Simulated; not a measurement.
# Ba2SrN2: what the settings do to the optical spectrum, part 2 of 2

Aim: to see which settings the spectrum of Ba2SrN2 depends on, and what each costs.

DFT, PBE, plane-wave PAW, default files, scalar-relativistic, independent-particle optical response without local fields.

So far. Step 5 (Line width, 0.3 eV): The static polarisability goes from 10.9 to 11.5 Å, the least direct gap stays at 0.455 eV, the onset stays at 0.455 eV and the strongest peak goes from 3.21 to 3.29 eV, at about the same cost.

## 7. Coarser mesh, 9×9×1 (continued)

The absorbance of the free sheet has structure finer than the step of the table below, so its rows give means over 0.5 eV, whole bins alone (the curve runs from 0 to 20 eV). Peaks (eV: height): base run 3.20: 21.8, 5.50: 11.2, 7.20: 10.8, 8.85: 10.9, 14.70: 15.9, 18.00: 14.0, 18.80: 14.1; coarser mesh, 9×9×1 3.20: 21.8, 5.50: 11.2, 7.20: 10.8, 8.85: 10.9, 14.70: 15.9, 18.00: 14.0, 18.80: 14.1.

The runs together. Table of absorbance of the free sheet by photon energy; means over each step:

| photon energy (eV) | base run (%) | coarser mesh, 9×9×1 (%) |
| --- | --- | --- |
| 0.5 | 1.36 | 1.36 |
| 1.0 | 3.78 | 3.78 |
| 1.5 | 4.52 | 4.52 |
| 2.0 | 6.78 | 6.78 |
| 2.5 | 8.40 | 8.40 |
| 3.0 | 15.8 | 15.8 |
| 3.5 | 17.0 | 17.0 |
| 4.0 | 8.38 | 8.38 |
| 4.5 | 5.78 | 5.78 |
| 5.0 | 9.00 | 9.00 |
| 5.5 | 10.7 | 10.7 |
| 6.0 | 9.12 | 9.12 |
| 6.5 | 7.08 | 7.08 |
| 7.0 | 9.68 | 9.68 |
| 7.5 | 9.78 | 9.78 |
| 8.0 | 8.70 | 8.70 |
| 8.5 | 8.68 | 8.68 |
| 9.0 | 10.4 | 10.4 |
| 9.5 | 6.35 | 6.35 |
| 10.0 | 3.99 | 3.99 |
| 10.5 | 5.81 | 5.81 |
| 11.0 | 3.42 | 3.42 |
| 11.5 | 4.06 | 4.06 |
| 12.0 | 5.28 | 5.28 |
| 12.5 | 7.44 | 7.44 |
| 13.0 | 5.27 | 5.27 |
| 13.5 | 5.59 | 5.59 |
| 14.0 | 10.6 | 10.6 |
| 14.5 | 14.8 | 14.8 |
| 15.0 | 11.7 | 11.7 |
| 15.5 | 10.6 | 10.6 |
| 16.0 | 11.2 | 11.2 |
| 16.5 | 11.6 | 11.6 |
| 17.0 | 11.0 | 11.0 |
| 17.5 | 10.1 | 10.1 |
| 18.0 | 12.7 | 12.7 |
| 18.5 | 12.2 | 12.2 |
| 19.0 | 13.3 | 13.3 |
| 19.5 | 11.6 | 11.6 |

The static polarisability stays at 10.9 Å, the least direct gap stays at 0.455 eV, the onset stays at 0.455 eV and the strongest peak stays at 3.21 eV, in 69 % of the base run's time.

## 8. Functional r2SCAN

r2SCAN is a meta-GGA; through the kinetic-energy density it tends to open gaps somewhat over a GGA.

This step: DFT, r2SCAN, plane-wave PAW, default files, scalar-relativistic, independent-particle optical response without local fields.

The input, input.yaml:

```yaml
crystal:
  lattice:
    - [3.9021273572, 2.9e-09, 0.0]
    - [-1.9510636811, 3.3793414187, 0.0]
    - [0.0, 0.0, 20.95]
  atoms:
    - { symbol: Ba, position: [0.0, 0.0, 0.3581032631] }
    - { symbol: Ba, position: [0.3333333333, 0.6666666667, 0.6418967369] }
    - { symbol: Sr, position: [0.6666666667, 0.3333333333, 0.5] }
    - { symbol: "N", position: [0.0, 0.0, 0.581721346] }
    - { symbol: "N", position: [0.3333333333, 0.6666666667, 0.418278654] }
kpoints:
  mp_grid: { grid: [10, 10, 1] }
scf:
  occupations: { method: fermi_dirac, width: 0.1 }
hamiltonian:
  xc: r2scan
  pseudopotentials: { kind: paw }
output:
  optics:
    e_range: [0, 20]
    de: 0.05
    sigma: 0.1
    drude_damping: 0.05
    nscf_kmesh: { grid: [15, 15, 1] }
    bands: { spectra_wanted_up_to: 20 }
```

Command:

```console
$ dft run input.yaml --threads 4 --pin off --max-ram 8192MiB --backend cpu --events-out ev --progress --plain --runs-dir out
```

Numbers of over 12 decimals in the logs are rounded to 6 here.

The program printed:

```text
[...]
Crystal: 5 atoms, lattice volume = 276.260 Å³
Basis set: ecut = 500 eV, 6983 PW (Γ), exchange–correlation on 120×120×640 points (64 copies of the dense FFT grid, shifted against one another)
Bands: 25, of which v1, the nominal top of the filled ones, is band 20 counted from 1 (19 counted from 0)
[...]
k-points: 14 of 100
[...]
SCF 1 converged in 15 iterations: F = -16256.540142 eV  dr2 = 1.14e-12
[...]
SCF converged after 15 iterations
Free energy (F): -16256.540142 eV
[...]
Fermi energy:    2.866295 eV
[...]
(head of the table of spectra)
# eps_inf(xx yy zz) = 6.549587 6.549587 4.791422
# eps_inf_bands = all
# eps_inf_summed_bands(xx yy zz) = 6.537961 6.537961 4.779581
# eps_inf_completed(xx yy zz) = 6.549587 6.549587 4.791422
# k_sum = mesh_cells
# eps2_relative_error = 0.0004
# eps_inf_relative_error = 0.0038
# smearing_carriers = left_out (output.optics.smearing_carriers)
# f_sum_n_eff(xx yy zz) = 36.604613 36.604613 36.644599 of n_electrons = 40.000000
# f_sum_n_eff_momentum_only(xx yy zz) = 32.622296 32.622296 32.481127
# n_bands = 133
# n_bands_set_by = photon_energy
# valid_up_to_ev = 27.163745
# evaluated_top_ev = 63.700000
# all_electron_strengths = true
# band_completion = completed
# lanczos_steps = 6
# wanted_up_to_ev = 20.000000
# change_inside_cells = 0.0002 (estimated)
```

Elapsed: 93 s, on 4 threads of AMD EPYC 9R45, shared host; peak memory 3.2 GiB; 5.9 min of CPU time.

This step gave:

```
static polarisability along x                         : 9.252 Å
onset (0.5 % absorbance, or the direct gap if higher) : 0.5093 eV
strongest absorbance peak                             : 3.432 eV
peak absorbance                                       : 21.72 %
least direct gap on the mesh                          : 0.5093 eV
bands summed                                          : 133
spectra valid up to                                   : 27.16 eV
program's estimate of the k-sum error in Im epsilon   : 0.04 %
electrons in the f-sum                                : 36.60
```

The absorbance of the free sheet has structure finer than the step of the table below, so its rows give means over 1 eV, whole bins alone (the curve runs from 0 to 20 eV). Peaks (eV: height): base run 3.2: 21.8, 5.5: 11.2, 7.2: 10.8, 8.8: 10.9, 14.7: 15.9, 18.0: 14.0, 18.8: 14.1; functional r2SCAN 3.5: 21.6, 5.8: 11.9, 7.6: 11.0, 9.6: 11.2, 13.1: 9.79, 15.4: 16.9, 18.9: 14.4.

The runs together. The absorbance of the free sheet by photon energy; means over each step:

| photon energy (eV) | base run (%) | functional r2SCAN (%) |
| --- | --- | --- |
| 1 | 3.50 | 2.97 |
| 2 | 6.38 | 5.50 |
| 3 | 15.3 | 11.4 |
| 4 | 9.19 | 12.6 |
| 5 | 8.63 | 6.81 |
| 6 | 9.06 | 10.2 |
| 7 | 9.18 | 7.88 |
| 8 | 8.65 | 9.74 |
| 9 | 9.51 | 9.21 |
| 10 | 4.63 | 7.42 |
| 11 | 4.11 | 4.65 |
| 12 | 5.58 | 3.83 |
| 13 | 5.80 | 6.02 |
| 14 | 10.3 | 6.27 |
| 15 | 12.2 | 12.3 |
| 16 | 11.3 | 11.7 |
| 17 | 11.0 | 11.6 |
| 18 | 11.7 | 10.9 |
| 19 | 13.0 | 12.3 |

The static polarisability goes from 10.9 to 9.25 Å, the least direct gap goes from 0.455 to 0.509 eV, the onset goes from 0.455 to 0.509 eV and the strongest peak goes from 3.21 to 3.43 eV, at 1.4 times the base run's time.

## 9. Cost and result

Missteps, static runs and runs along another axis are left out of this table.

Times are for 4 threads of AMD EPYC 9R45, shared host. The runs compared:

| no. | run | static polarisability along x (Å) | onset (0.5 % absorbance, or the direct gap if higher) (eV) | strongest absorbance peak (eV) | time | memory (GiB) |
| --- | --- | --- | --- | --- | --- | --- |
| 1 | spectrum | 10.94 | 0.4547 | 3.208 | 67 s | 2.5 |
| 2 | line width, 0.3 eV | 11.52 | 0.4547 | 3.286 | 54 s | 2.5 |
| 3 | coarser mesh, 9×9×1 | 10.94 | 0.4547 | 3.208 | 46 s | 1.7 |
| 4 | functional r2SCAN | 9.252 | 0.5093 | 3.432 | 93 s | 3.2 |

## 10. Summary of results

- static polarisability along x: 10.9 Å
- onset (0.5 % absorbance, or the direct gap if higher): 0.455 eV
- strongest absorbance peak: 3.21 eV
- peak absorbance: 21.8 %

What this shows: The static polarisability, missteps apart, moves most in “functional r2SCAN” (-15 %) and “line width, 0.3 eV” (+5 %). It changes by under 1 % in “coarser mesh, 9×9×1”. Lines 0.1 eV wide carry a tail of absorption under the direct gap, past the threshold already at 0.41 eV. Across the runs of step 9 the static polarisability along x runs from 9.25 Å (functional r2SCAN) to 11.5 Å (line width, 0.3 eV), while the wall time spans a factor of 2.0. Excitons and phonon-assisted transitions are missing, and so are local fields; PBE gaps are as a rule too small, which pulls the onset down and the polarisability up. In the base run ε includes the program's bounded estimate of what the bands above those summed add. Spin-orbit coupling is left out although heavy atoms are present. In the base run the cell is 20.9 Å high, and the in-plane polarisability is (ε − 1) times that height over 4π; a run in another cell uses its own height.

[Logs are printed without paths, hosts, clocks, repeated set-up lines and the standing remarks that a program may print on its own settings, such as how far it seeks lower states.]

[Hosts, paths, dates, database ids (printed as entryN), source tags and the programs' standing remarks are cut or masked in the printed files.]
